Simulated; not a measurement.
# Charge state −1 of Sb_Al in AlN (F-43m), part 2 of 2

One charge state (−1) of a substitutional impurity in AlN (F-43m), run in a cell of 54 host atoms with 1 Al taken out and 1 Sb put in.

Plane-wave PAW DFT, r2SCAN; relaxation and single points of a defect supercell at fixed charge in a uniform background.

So far: Set-up; Relaxing the atoms, r2SCAN.

### 3. Single point on the relaxed structure

Level of this step: plane-wave PAW DFT, r2SCAN; single point of a charged defect supercell on the structure relaxed with r2SCAN; PAW set soft_1.

The relaxed structure is kept and the sampling changed to a 2×2×2 shifted mesh. This run also reports how far each state near the gap is spread, and the spin density at the nuclei.

The sampling is now a 2×2×2 shifted mesh.

Input file qm1_M1.point/input.yaml:

```yaml
crystal:
  checkpoint: "../qm1_M1.relax.run"
  host: checkpoint
total_charge: -1
basis:
  ecutwfc: 500
  xc_grid: 2
hamiltonian:
  xc: r2scan
  pseudopotentials: { kind: paw, paw: { folder: soft_1 } }
kpoints:
  mp_grid: { grid: [2, 2, 2], shift: [0.5, 0.5, 0.5] }
magnetization:
  spin_polarized: true
  initial_magnetization: 1
  spin_locking: { lock_magnetization: hard }
scf:
  occupations: { method: fermi_dirac, width: 0.01 }
  max_iter: 100
output:
  forces: true
  eigenvalues: true
  charged_corrections:
    epsilon: 4.64
    static_epsilon: 8.51
    defect_position: [0.333333, 0.666667, 0.666667]
  eigenstates: { localisation: true }
  populations: true
  efg: {}
checkpoint:
  read: "../qm1_M1.relax.run"
  write: "../qm1_M1.point.run"
  compress: false
  write_wavefunctions: false
  write_every: 100000
```

Run with:

```bash
dft run input.yaml --threads 4 --pin off --max-ram 7536MiB --backend cpu --events-out ev --progress --plain --runs-dir out
```

Numbers of over 12 decimals in the logs are rounded to 6 here.

Output:

```text
[...]
crystal.checkpoint: the structure is that of <dir>, a `relax` run, at its step 22: its result, under r2scan at a charge of -1 e; 54 atoms read, 0 with a starting moment; crystal.structure_sha256 for this input is
Sb: output.efg is read without spin–orbit coupling, which moves field gradients at and beside such atoms by some per cent and up to a factor of two; PAW files take it under magnetization.noncollinear and magnetization.spin_orbit
[...]
Crystal: 54 atoms, lattice volume = 563.102 Å³
Basis set: ecut = 500 eV, 14331 PW (Γ), exchange–correlation on 144×144×144 points (8 copies of the dense FFT grid, shifted against one another)
Bands: 169, of which v1, the nominal top of the filled ones, is band 115 counted from 1 (114 counted from 0)
Symmetry: 1 space group operations
[...]
k-points: 4 of 8 (time reversal used)
[...]
Stability of the state it starts from, as read at its close in the collinear treatment: not read, because the mixer in use, unlike msr1, does not test its closes by its own steps (another_mixer); its run was given moments
Starting moments: Σ|m| = 1 μB on 54 of 54 sites; this step starts from the density that it was given
[...]
SCF iter  11: F=-31007.727566 eV  HF=-31007.727566 eV  |F-HF|=2.03e-9  |Δ(HF+E_count)|=   1.07e-8  Δρ=6.25e-7 (↑6.25e-7 ↓6.00e-7)  dr2=4.59e-9  dr2_τ=7.08e-11  dr2_m=1.96e-10  M=1.000 μB ∫|m|=1.146 μB  ethr=1.49e-11  ⟨swp⟩=3.5  Hψ=3220  notcnv=0
SCF 1 converged in 11 iterations: F = -31007.727566 eV  dr2 = 4.59e-9
[...]
this state was not tested for a lower state beside it, because the mixer in use, unlike msr1, does not test its closes by its own steps (another_mixer; see scf.mixing.algorithm and scf.lower_state_search)
SCF converged after 11 iterations
Magnetization: 1.0000 μB (115.0000 up, 114.0000 down)
Absolute magnetization: 1.1514 μB (∫|ρ↑−ρ↓|, with the PAW one-centre terms)
[...]
Per-site moments (μB) at R_I (Å): [(0.000376862, 0.771648), (0.000410307, 0.777685), (0.000523786, 0.777534), [... 51 left out ...]
Free energy (F): -31007.727566 eV
[...]
Internal energy: -31007.727566 eV  (E = F + TS)
E sigma→0 (E₀):  -31007.727566 eV
Fermi energy:    11.034426 (↑ 11.124517, ↓ 10.774118) eV
[...]
--- Forces (eV/Å), atoms counted from 1 ---
  atom   1  Al     0.05149270     0.04700067     0.03933569
  atom   2  N     -0.05122771    -0.01060290    -0.01847944
  [... 10 atoms left out ...]
  atom  13  Al     0.07835189     0.13758380    -0.02219547
  [... 4 atoms left out ...]
  atom  18  N     -0.22602186     0.06672422    -0.05499272
  [... 6 atoms left out ...]
  atom  25  Al     0.14874782     0.08774695    -0.03202915
  [... 4 atoms left out ...]
  atom  30  N      0.06503709    -0.22848187    -0.05186913
  atom  31  Al     0.03944249     0.03901959     0.00125113
  [... 1 atom left out ...]
  atom  33  Al     0.00474486     0.00119402    -0.02309800
  atom  34  N      0.04955500     0.04919899    -0.00149744
  atom  35  Sb     0.00362475    -0.01134108    -0.03132535
  atom  36  N     -0.05509601    -0.05763333    -0.00096461
  [... 14 atoms left out ...]
  atom  51  Al     0.03383919     0.15444806     0.03121708
  [... 3 atoms left out ...]
  max |Σ_I F_I| component: 1.86e-2 eV/Å
--- PAW observables at the nuclei: V_zz in 10²¹ V/m², potentials from the cell's mean, atoms counted from 1 ---
  [... 24 lines on atoms farther from the defect left out ...]
  atom  13  Al V_zz =    -0.910691   η = 0.3890   by run symmetry: allowed
            electrostatic potential = -1231.323904 V   contact ρ = 10107.896459 e/Å³   contact ρ_s (e/Å³): all electrons -0.007672, valence -0.008331
  [... 8 lines on atoms farther from the defect left out ...]
  atom  18  N  V_zz =    +1.040430   η = 0.9254   by run symmetry: allowed
[...]
atom  25  Al V_zz =    -0.918688   η = 0.3801   by run symmetry: allowed
[...]
atom  30  N  V_zz =    +1.039549   η = 0.9344   by run symmetry: allowed
[...]
atom  31  Al V_zz =    +0.631620   η = 0.0789   by run symmetry: allowed
[...]
atom  33  Al V_zz =    -0.342779   η = 0.5619   by run symmetry: allowed
[...]
atom  34  N  V_zz =    +2.449828   η = 0.0017   by run symmetry: allowed
[...]
atom  35  Sb V_zz =   -34.889459   η = 0.1599   by run symmetry: allowed
[...]
atom  36  N  V_zz =    +2.162212   η = 0.2878   by run symmetry: allowed
[...]
atom  51  Al V_zz =    +0.762115   η = 0.0479   by run symmetry: allowed
[...]
--- Charged-cell corrections in eV (Makov–Payne, q = -1.000 e, ε = 4.640 of the electrons, 8.510 with the ions) ---
[...]
E_corr1          = +0.542727  (monopole, q²α_M/2εL)
  F Makov-Payne    = n/a  (the rows are of the electrons' constant alone; dft place-levels tells what screens the charge)
[...]
--- Band table (eV; the first three rows and the last of 8) ---
[...]
[... further k-points left out ...]
--- Löwdin populations: 54 sites ---
  site symbol       q [e]    m [muB]
     0     Al      1.9007     0.0035
     1      N      6.0556     0.0007
  [... 10 atoms left out ...]
    12     Al      1.9717     0.0145
  [... 4 atoms left out ...]
    17      N      6.0681     0.1103
  [... 6 atoms left out ...]
    24     Al      1.9718     0.0145
  [... 4 atoms left out ...]
    29      N      6.0686     0.1106
    30     Al      1.9600     0.0110
  [... 1 atom left out ...]
    32     Al      1.9237     0.0127
    33      N      6.0266     0.1859
    34     Sb     13.7798     0.2678
    35      N      6.0405    -0.0119
  [... 14 atoms left out ...]
    50     Al      1.9139     0.0095
  [... 3 atoms left out ...]
  spilling = 0.008376 (of n_electrons = 229.000000)
```

The job ended after 1.9 min (4 threads of Arm Neoverse V1, shared host; peak memory 3 GiB; 7.5 min of CPU time).

Under r2SCAN at a 2×2×2 shifted mesh the largest force component on this structure is 0.23 eV/Å, so it isn't at rest in these settings.

States next to the filling edge at the first k-point, on the run's own zero (eigenstates.tsv). The participation number counts the atoms that a state is spread over, of 54; bands count from 0.

```csv
spin,band,energy (eV),occupation,participation,largest share on,share
down,108,6.766,1.00,24.5,N42,0.08
down,109,6.847,1.00,27.0,N32,0.07
down,110,6.852,1.00,25.6,N40,0.07
down,111,7.133,1.00,17.9,N42,0.14
down,112,7.183,1.00,11.9,N34,0.19
down,113,10.010,1.00,7.9,Sb35,0.22
down,114,11.322,0.00,10.0,Sb35,0.25
down,115,12.053,0.00,36.1,Sb35,0.09
down,116,12.241,0.00,49.9,Sb35,0.03
down,117,12.351,0.00,44.5,Al5,0.04
down,118,12.563,0.00,47.7,Sb35,0.05
up,109,6.816,1.00,29.5,N40,0.06
up,110,6.821,1.00,29.4,N42,0.09
up,111,7.064,1.00,18.6,N34,0.12
up,112,7.075,1.00,21.9,N42,0.11
up,113,9.747,1.00,7.3,Sb35,0.21
up,114,10.444,1.00,9.2,Sb35,0.27
up,115,11.894,0.00,21.0,Sb35,0.15
up,116,12.212,0.00,49.3,Sb35,0.04
up,117,12.290,0.00,43.6,Al5,0.04
up,118,12.500,0.00,47.4,Sb35,0.04
up,119,12.872,0.00,43.4,Sb35,0.06
```

Under r2SCAN at the first k-point of a 2×2×2 shifted mesh, the highest filled state is spin up, spread over 9 of 54 atoms, and the lowest empty one, 0.88 eV above it, is spin down, spread over 10 of 54 atoms.

Löwdin populations of the atoms near the centre, and their excess over far atoms of the same element, which can also hold differences between inequivalent host sites (the log counts sites from 0):

```csv
atom,distance from the centre (Å),electrons,excess
Sb35,0.36,13.780,-
N34,1.98,6.027,-0.032
N36,2.06,6.040,-0.018
N18,2.29,6.068,0.010
N30,2.29,6.069,0.010
Al31,3.03,1.960,0.060
Al33,3.07,1.924,0.024
Al25,3.09,1.972,0.072
```

The largest moments in the atoms' spheres: N34 0.14, N30 0.09, N18 0.09, Sb35 0.07, N12 0.01, N42 0.01 μB.

Isotropic hyperfine couplings from the contact spin densities (Fermi contact term with core polarisation, no dipolar part), the largest:

```csv
atom,isotope,distance from the centre (Å),contact spin density (e/Å³),A (MHz)
Sb35,121Sb,0.36,18.8,2998.2
N34,14N,1.98,1.53,73.4
N30,14N,2.29,0.418,20.0
N18,14N,2.29,0.417,19.9
Al33,27Al,3.07,-0.0646,-11.2
N12,14N,3.61,0.217,10.4
Al29,27Al,3.13,-0.0547,-9.4
Al17,27Al,3.13,-0.0545,-9.4
Al11,27Al,5.34,0.0382,6.6
N20,14N,4.74,0.110,5.3
```

From the caveats of place-levels on the r2SCAN run of this state at a 2×2×2 shifted mesh, each cut to its opening words:

- charge −1 (1 μB): it parts from the run at its places by a charge that spreads by about 1.6 Å along one vector (1.3 Å or more is wide), by its potential at epsilon 4.64, taken [...]
- charge −1 (1 μB): its alignment with the host at atomic sites is doubtful: the mean over the far sites moves by +0.2256 eV from their farther parts to their nearer, more than [...]
- charge −1 (1 μB): flagged: stability check not made

### 4. Results

```
charge                                                                 : −1
total moment                                                           : 1.00 μB, locked in the input
energy gained in the first finished relaxation of this state as set up : 4.94 eV, from the randomly displaced start
largest displacement from the ideal sites                              : 0.41 Å
neighbours of Sb35                                                     : N 2.14, N 2.14, N 2.15, N 2.31, Al 2.78, Al 2.78 Å
move of Sb35 off its site                                              : 0.36 Å
highest filled state at the first k-point                              : spin up, spread over 9 of 54 atoms
lowest empty state at the first k-point                                : 0.88 eV above it, spin down, spread over 10 of 54 atoms
```

What this shows: At charge −1 the cell relaxes by 4.94 eV from its start (a figure that depends in part on that start) in its first finished relaxation; after the last one (r2SCAN) atoms stand up to 0.41 Å from the ideal sites; at the first k-point the highest filled state is spread over 9 of 54 atoms and the lowest empty one lies 0.88 eV above it. place-levels (r2SCAN) holds charge −1 at 1 μB, and puts (0/−1) at 4.35 eV above the valence top, with a gap of 3.92 eV. The energy fell by 4.937 eV from the randomly displaced start; against the sites as typed, N30 ends farthest off, by 0.41 Å, once the mean shift is taken out. Against a neutral run at the same places, place-levels reads the difference in charge as wide (1.58 Å where it is widest against the cell, wide from 1.31 Å); the carrier so read can be that of either run. Limits: r2SCAN makes the gap too small and tends to spread out bound carriers; spin–orbit coupling, which can matter with heavy atoms, is left out; force components of up to 0.23 eV/Å remain in a run at the final settings.

[Logs are printed without paths, hosts, clocks, repeated set-up lines and the standing remarks that a program may print on its own settings, such as how far it seeks lower states.]

[Hosts, paths, dates, database ids (printed as entryN), source tags and the programs' standing remarks are cut or masked in the printed files.]

[A defect's name tells the site on which it was built; relaxed atoms can leave that site.]

[For some hosts the program warned that the k-mesh of the response run may be too coarse for force constants and the static dielectric constant; such warnings are not shown here.]
